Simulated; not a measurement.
# Monolayer H-MoS2: surface electronic structure, part 3 of 3

How far below the vacuum do the levels of monolayer H-MoS2 lie, and where along the normal do they sit?

From the literature, measured:
- Band energy, valence band maximum at K above that at Gamma: 0.16 eV (scanning tunnelling spectroscopy; monolayer grown on HOPG; 77 K; Difference of STS thresholds assigned to K and Gamma; monolayer on graphite). “Determination of band alignment in the single-layer MoS2/WSe2 heterojunction”, 2015, pmc:4518320.
- Spin–orbit splitting, valence band splitting at K: 144 meV (ARPES, EDC fit, hv=31 eV; MBE-grown epitaxial monolayer islands on graphene/Ir(111); 20 K; From a fit to the energy distribution curve at K; supported on graphene/Ir(111)). “Narrow photoluminescence peak of epitaxial MoS2 on graphene/Ir(111)”, 2018, arxiv:1809.01886.
- Band energy, valence band maximum at Gamma, energy below the Fermi level (onset): 1.8 eV (ARPES, He I; CVD monolayer on sapphire; relative to the Fermi level, so depends on sample doping; measured at Gamma, not the K-point band maximum). “Type‐I Energy Level Alignment at the PTCDA—Monolayer MoS2 Interface Promotes Resonance Energy Transfer and Luminescence Enhancement”, 2021, pmc:8224443.

DFT, PBE, plane-wave PAW, default files, scalar-relativistic (the session's first sound run).

So far, ionisation potential, upper face (eV): step 3 (relaxing the atoms, PBE) 5.95; step 4 (layer-resolved bands, DOS and potential, PBE) 5.95; step 5 (with spin–orbit coupling, PBE spin-orbit) 5.87; step 6 (core levels by total-energy differences, PBE) 5.95.

**7. With PBEsol**

This step: DFT, PBEsol, plane-wave PAW, default files, scalar-relativistic.

System of this step: MoS2. The cell holds 3 atoms: 2 S and 1 Mo. Its edges and angles: a = 3.169 Å, b = 3.169 Å, c = 18.130 Å, α = 90.0°, β = 90.0°, γ = 120.0°. It derives from MoS2. How the cell was made: sheets cut from a layered crystal; 1 sheet. Regions: L1, 1 atom (1 S); L2, 1 atom (1 Mo); L3, 1 atom (1 S). Vacuum lies along c.

The run is repeated with PBEsol on the same cell, to see how much the levels hang on the functional.

The input, input.yaml:

```yaml
crystal:
  lattice:
    - [3.1690000002, 0.0, 0.0]
    - [-1.5845000001, 2.7444345048, 0.0]
    - [0.0, 0.0, 18.130296]
  atoms:
    - { symbol: S, position: [0.6666666667, 0.3333333333, 0.5861096553] }
    - { symbol: Mo, position: [0.3333333333, 0.6666666667, 0.5] }
    - { symbol: S, position: [0.6666666667, 0.3333333333, 0.4138903447] }
kpoints:
  mp_grid: { grid: [12, 12, 1] }
scf:
  occupations: { method: fermi_dirac, width: 0.02 }
  n_extra_bands: 8
hamiltonian:
  xc: pbesol
  pseudopotentials: { kind: paw }
output:
  forces: true
  write_potential: true
  volumetric_format: []
  eigenstates:
    kpoints:
      - [0.33333333, 0.33333333, 0.0]
      - [0.31666667, 0.31666667, 0.0]
      - [0.3, 0.3, 0.0]
      - [0.28333333, 0.28333333, 0.0]
      - [0.26666667, 0.26666667, 0.0]
      - [0.25, 0.25, 0.0]
      # [... 40 more points ...]
      - [0.36666667, 0.26666667, 0.0]
      - [0.35, 0.3, 0.0]
    e_range: [-8.0, 6.0]
    unfold:
      supercell_matrix: [[1, 0, 0], [0, 1, 0], [0, 0, 1]]
      layers:
        axis: 3
        edges: [0.193047, 0.435254, 0.456836, 0.543164, 0.564746, 0.806953]
```

Run with:

```bash
dft run input.yaml --threads 2 --pin off --max-ram 4096MiB --backend cpu --events-out ev --progress --plain --runs-dir out
```

Wall time 9.4 s (2 threads of Arm Neoverse V2, shared host); peak memory 0.39 GiB.

Numbers from this step:

```yaml
free_energy: -6670.1316 eV
fermi_energy: 0.3539 eV
symmetry_operations: 12
gap_on_the_k_mesh: 1.721 eV
ionisation_potential_upper_face: 5.989 eV
upper_vacuum_level_less_the_lowest_empty_level_kohn_sham_affinity: 4.268 eV
ionisation_potential_lower_face: 5.989 eV
```

A(k,E), total over k along the path and E. Zero: valence-band maximum.

Ten even steps from '_' (0.02 eV⁻¹) to '@' (5.89 eV⁻¹), each cell a mean:
```
____________..::..________________::::::..::--------..______
::--::..________..::..........::::..__::::__________::++--::
::::--====--::....--##@@@@@@%%++::::::____..::::::::::..::::
____..::--::==++**++--..__..::==++++==++++==--::::::::______
::::::....::::::..________________....______________..::::::
____________________________________________________________
____________________________________________________________
____________________________________________________________
::::..__________..::::::::::::::..________________..::::::::
____..::::::::----..____________..::::____::----::....______
________::----::::::::::..::::::::--::==++==::::::__________
____..::..__________::==**==--..__..====--::::..::--..______
::::..____::::::====----..::----++--________........--::::::
..____..::____::::--==++++++==--....::::..__________........
::--++==::::--------::______..----..____::::::::::::::==--::
------------==--::______________::====....__________....::--
--..____..::..______________________::==--::::::::::::..::--
--..__..::______________________________..::::::::..____..--
..--++==::::::::::..__________..::::::::..____....::--++--..
::..______________..::::::::::..________..::::::::::::....::
____________________________________________________________
____________________________________________________________
```
Columns: k along the path (Å⁻¹) from 0 to 3.13; rows upwards: E (eV) from -6.84 to 4.11.

Peaks of A(k,E) at the labelled points: for each region the eleven nearest the zero at most, each over 6 % of that point's highest, and the highest may be left out; weight and spread sum the levels within three half widths or 0.3 eV, so near peaks share levels. Peaks of the spectral function, the first 40 of 81 rows:

| point | weight on | E (eV) | A (1/eV) | weight near the peak | rms spread of levels (eV) |
| --- | --- | --- | --- | --- | --- |
| K | total | -5.46 | 4.022 | 1 | 0 |
| K | total | -4.64 | 4.112 | 1 | 0 |
| K | total | -4.12 | 4.18 | 1 | 0 |
| K | total | -3.54 | 4.145 | 1 | 0 |
| K | total | -2.9 | 4.062 | 1 | 0 |
| K | total | -2.14 | 4.016 | 1 | 0 |
| K | total | 0 | 3.996 | 1 | 0 |
| K | total | 1.72 | 4.011 | 1 | 0 |
| K | total | 3.06 | 4.071 | 1 | 0 |
| K | total | 3.62 | 4.053 | 1 | 0 |
| K | top | -5.46 | 0.967 | 0.239 | 0 |
| K | top | -4.64 | 1.333 | 0.326 | 0 |
| K | top | -4.12 | 1.183 | 0.282 | 0 |
| K | top | -3.54 | 1.059 | 0.253 | 0 |
| K | top | -2.9 | 1.583 | 0.394 | 0 |
| K | top | -2.14 | 1.141 | 0.283 | 0 |
| K | top | 0 | 0.381 | 0.095 | 0 |
| K | top | 1.72 | 0.192 | 0.046 | 0 |
| K | top | 3.06 | 0.989 | 0.247 | 0 |
| K | top | 3.62 | 0.473 | 0.114 | 0 |
| K | middle | -5.46 | 1.178 | 0.294 | 0 |
| K | middle | -4.64 | 0.543 | 0.126 | 0 |
| K | middle | -4.12 | 1.055 | 0.253 | 0 |
| K | middle | -3.54 | 1.694 | 0.419 | 0 |
| K | middle | -2.9 | 0.299 | 0.064 | 0 |
| K | middle | -2.14 | 1.201 | 0.301 | 0 |
| K | middle | 0 | 3.01 | 0.755 | 0 |
| K | middle | 1.72 | 3.017 | 0.754 | 0 |
| K | middle | 3.06 | 1.877 | 0.455 | 0 |
| K | middle | 3.62 | 2.737 | 0.68 | 0 |
| Γ | total | -5.66 | 3.989 | 1 | 0 |
| Γ | total | -2.6 | 8.036 | 2 | 0 |
| Γ | total | -1.78 | 4.58 | 1 | 0 |
| Γ | total | -1.48 | 8.247 | 3 | 0.144 |
| Γ | total | -0.02 | 4.015 | 1 | 0 |
| Γ | total | 2.82 | 8.628 | 4 | 0.134 |
| Γ | total | 3.08 | 8.62 | 4 | 0.134 |
| Γ | top | -5.66 | 0.844 | 0.212 | 0 |
| Γ | top | -2.6 | 0.909 | 0.223 | 0 |
| Γ | top | -1.78 | 1.352 | 0.314 | 0 |

From the valence-band maximum. Table of planar mean, electrostatic potential by z:

| z (Å) | planar mean, electrostatic potential (eV) |
| --- | --- |
| 0.0 | 5.99 |
| 0.5 | 5.99 |
| 1.0 | 5.99 |
| 1.5 | 5.99 |
| 2.0 | 5.99 |
| 2.5 | 5.99 |
| 3.0 | 5.99 |
| 3.5 | 5.99 |
| 4.0 | 5.99 |
| 4.5 | 5.98 |
| 5.0 | 5.97 |
| 5.5 | 5.90 |
| 6.0 | 5.54 |
| 6.5 | 3.79 |
| 7.0 | -3.36 |
| 7.5 | -7.64 |
| 8.0 | -6.72 |
| 8.5 | -10.2 |
| 9.0 | -18.3 |
| 9.5 | -13.0 |
| 10.0 | -6.16 |
| 10.5 | -7.79 |
| 11.0 | -5.31 |
| 11.5 | 2.60 |
| 12.0 | 5.31 |
| 12.5 | 5.85 |
| 13.0 | 5.96 |
| 13.5 | 5.98 |
| 14.0 | 5.99 |
| 14.5 | 5.99 |
| 15.0 | 5.99 |
| 15.5 | 5.99 |
| 16.0 | 5.99 |
| 16.5 | 5.99 |
| 17.0 | 5.99 |
| 17.5 | 5.99 |

Levels are drawn here with a half width of 0.08 eV, so heights of A(k,E) don't compare between steps with other widths.

The two runs compared:

| quantity | this run | base run | difference |
| --- | --- | --- | --- |
| ionisation potential, upper face (eV) | 5.9892 | 5.947 | 0.0422 |
| upper vacuum level less the lowest empty level (Kohn–Sham affinity) (eV) | 4.2681 | 4.2271 | 0.0410 |
| gap on the k-mesh (eV) | 1.7211 | 1.7200 | 0.00111 |

One result that differs is the upper vacuum level less the lowest empty level (Kohn–Sham affinity), 4.27 eV against 4.23 eV.

**8. Spin texture**

This step: DFT, PBE, plane-wave PAW, default files, with spin-orbit coupling.

With spinors each state has a spin direction, which spin-resolved photoemission measures; a small grid round the zone centre shows its winding.

The input, input.yaml:

```yaml
crystal:
  lattice:
    - [3.1690000002, 0.0, 0.0]
    - [-1.5845000001, 2.7444345048, 0.0]
    - [0.0, 0.0, 18.130296]
  atoms:
    - { symbol: S, position: [0.6666666667, 0.3333333333, 0.5861096553] }
    - { symbol: Mo, position: [0.3333333333, 0.6666666667, 0.5] }
    - { symbol: S, position: [0.6666666667, 0.3333333333, 0.4138903447] }
kpoints:
  mp_grid: { grid: [12, 12, 1] }
  band_path:
    path:
      - [-0.1260905, -0.0461523, 0.0]
      - [-0.0945679, -0.0619136, 0.0]
      - [-0.0630453, -0.077675, 0.0]
      - [-0.0315226, -0.0934363, 0.0]
      - [0.0, -0.1091976, 0.0]
      - [0.0315226, -0.1249589, 0.0]
      # [... 73 more points ...]
      - [0.0945679, 0.0619136, 0.0]
      - [0.1260905, 0.0461523, 0.0]
    npoints: 1
scf:
  occupations: { method: fermi_dirac, width: 0.02 }
  n_extra_bands: 16
hamiltonian:
  xc: pbe
  pseudopotentials: { kind: paw_fr }
output:
  forces: true
  write_potential: true
  volumetric_format: []
  fatbands: true
magnetization:
  noncollinear: true
  spin_orbit: true
```

Wall time 70 s (2 threads); peak memory 0.81 GiB.

Numbers from this step:

```yaml
free_energy: -6763.9914 eV
fermi_energy: 0.4352 eV
gap_on_the_k_mesh: 1.642 eV
ionisation_potential_upper_face: 5.871 eV
upper_vacuum_level_less_the_lowest_empty_level_kohn_sham_affinity: 4.230 eV
ionisation_potential_lower_face: 5.871 eV
```

Band 23 along the map's middle row and column:

| kx (1/Å) | ky (1/Å) | E (eV) | <σx> | <σy> | <σz> |
| --- | --- | --- | --- | --- | --- |
| 0.00 | -0.25 | -1.16 | 0.17 | 0.43 | -0.88 |
| -0.25 | 0.00 | -1.14 | 0.00 | 0.00 | 1.00 |
| 0.25 | 0.00 | -1.14 | 0.00 | 0.00 | -1.00 |
| 0.00 | 0.25 | -1.16 | 0.09 | -0.92 | 0.36 |

Over the map, band 23 has a mean tangential spin of +0.00, a mean radial spin of -0.03 and a mean |σz| of 0.98, mostly out of the plane. Bands are counted by energy, so a crossing mixes characters, and in degenerate pairs only the sum is defined.

**9. Another try**

In this try the input is made faulty on purpose, to show what that does.

This step: DFT, PBE, plane-wave PAW, default files, scalar-relativistic; changed: basis.ecutwfc = "50 eV", scf.max_iter = 75.

The input, input.yaml:

```yaml
crystal:
  lattice:
    - [3.1690000002, 0.0, 0.0]
    - [-1.5845000001, 2.7444345048, 0.0]
    - [0.0, 0.0, 18.130296]
  atoms:
    - { symbol: S, position: [0.6666666667, 0.3333333333, 0.5861096553] }
    - { symbol: Mo, position: [0.3333333333, 0.6666666667, 0.5] }
    - { symbol: S, position: [0.6666666667, 0.3333333333, 0.4138903447] }
kpoints:
  mp_grid: { grid: [12, 12, 1] }
scf:
  occupations: { method: fermi_dirac, width: 0.02 }
  n_extra_bands: 8
  max_iter: 75
hamiltonian:
  xc: pbe
  pseudopotentials: { kind: paw }
output:
  forces: true
  write_potential: true
  volumetric_format: []
  dos:
    projected: true
    de: 0.05
    e_range: [-30, 12]
    method: { smearing: { sigma: 0.12, scheme: gaussian } }
basis:
  ecutwfc: "50 eV"
```

Wall time 0.55 s (2 threads); peak memory 0.24 GiB.

Residual by cycle:

cycle, log10 residual and a bar from the least value:
```
        1        2.4 ##############################
        2        1.4 ###########################
        3        1.4 ###########################
        4       -0.6 ######################
        5       -1.4 ####################
        6       -3.1 ###############
        7       -5.0 ##########
        8       -4.1 ############
        9       -4.6 ###########
       10       -5.3 #########
       11       -8.4
```

The run finished. A setting was moved off its sound value on purpose, so it serves as a test and not as the result.

The fault put into the input: a cutoff far too low (basis.ecutwfc = "50 eV").

Side by side:

| quantity | this run | sound run | difference |
| --- | --- | --- | --- |
| free energy (eV) | -6411.9 | -6762.8 | 351 |
| energy at zero smearing (eV) | -6411.9 | -6762.8 | 351 |
| Fermi energy (eV) | 0.76267 | 0.40780 | 0.355 |
| gap on the k-mesh (eV) | 1.3073 | 1.7200 | -0.413 |
| share of occupied states in no projected shell (of the occupied states in the window) | 0.012 | 0.011 | 0.00100 |
| ionisation potential, upper face (eV) | 8.7663 | 5.947 | 2.82 |
| upper vacuum level less the lowest empty level (Kohn–Sham affinity) (eV) | 7.459 | 4.2271 | 3.23 |
| ionisation potential, lower face (eV) | 8.7663 | 5.947 | 2.82 |

One result that differs is the upper vacuum level less the lowest empty level (Kohn–Sham affinity), 7.46 eV against 4.23 eV.

**10. What came out**

```json
{
  "ionisation potential": "5.95 eV",
  "electron affinity (Kohn–Sham)": "4.23 eV"
}
```

What this shows: The valence top of monolayer H-MoS2 lies 5.95 eV below the vacuum and the lowest empty level 4.23 eV without spin–orbit coupling (5.87 and 4.23 eV with it). The gap on the path is direct at K; with spin–orbit coupling it is direct at K, 1.64 eV. The scalar-relativistic gap is 0.84 eV wider than in the crystal as given, the usual direction, since the bands that disperse along the stacking narrow in few sheets; relaxation of the sheet may add to it. At 1486.7 eV the valence spectrum has its highest listed peaks within 13 eV at 0.7 eV (Mo 4d), 1.8 eV (Mo 4d), 3.2 eV (Mo 4d), 3.7 eV (mixed, Mo 4d leading) and 12.3 eV (S 3s). The shell named is the one with most of the intensity, cross sections included, not always the one with most states there. In the main run, from 1486.7 eV towards hard X-rays the S 3s share grows by 36 points, as its cross section falls more slowly with photon energy than those of the shells it gains on. With spin-orbit coupling on, the ionisation potential moves from 5.95 to 5.87 eV. With PBEsol, the ionisation potential moves from 5.95 to 5.99 eV. Against experiment, the valence top at K less that at Γ, with spin–orbit coupling, is 0.08 eV here and 0.16 eV measured (“Determination of band alignment in the single-layer MoS2/WSe2 heterojunction”, 2015, pmc:4518320), 0.08 eV lower in the calculation. Against experiment, the spin–orbit splitting of the valence top at K is 0.15 eV here and 0.14 eV measured (“Narrow photoluminescence peak of epitaxial MoS2 on graphene/Ir(111)”, 2018, arxiv:1809.01886), alike to 0.05 eV. The measured sheets lay on substrates, which the free-standing cell leaves out. The in-plane lattice is the parent's, not this functional's own, and band edges are sensitive to such strain. The affinity uses the Kohn–Sham gap, which is too small, so the true affinity is lower and the true ionisation potential usually higher.

[Logs are printed without paths, hosts, clocks, repeated set-up lines and the standing remarks that a program may print on its own settings, such as how far it seeks lower states.]

[Hosts, paths, dates, database ids (printed as entryN), source tags and the programs' standing remarks are cut or masked in the printed files.]

[Maps of the electrostatic potential energy from the program leave out the sawtooth potential of an applied field or a dipole correction, so their vacuum need not be flat; work functions include it.]
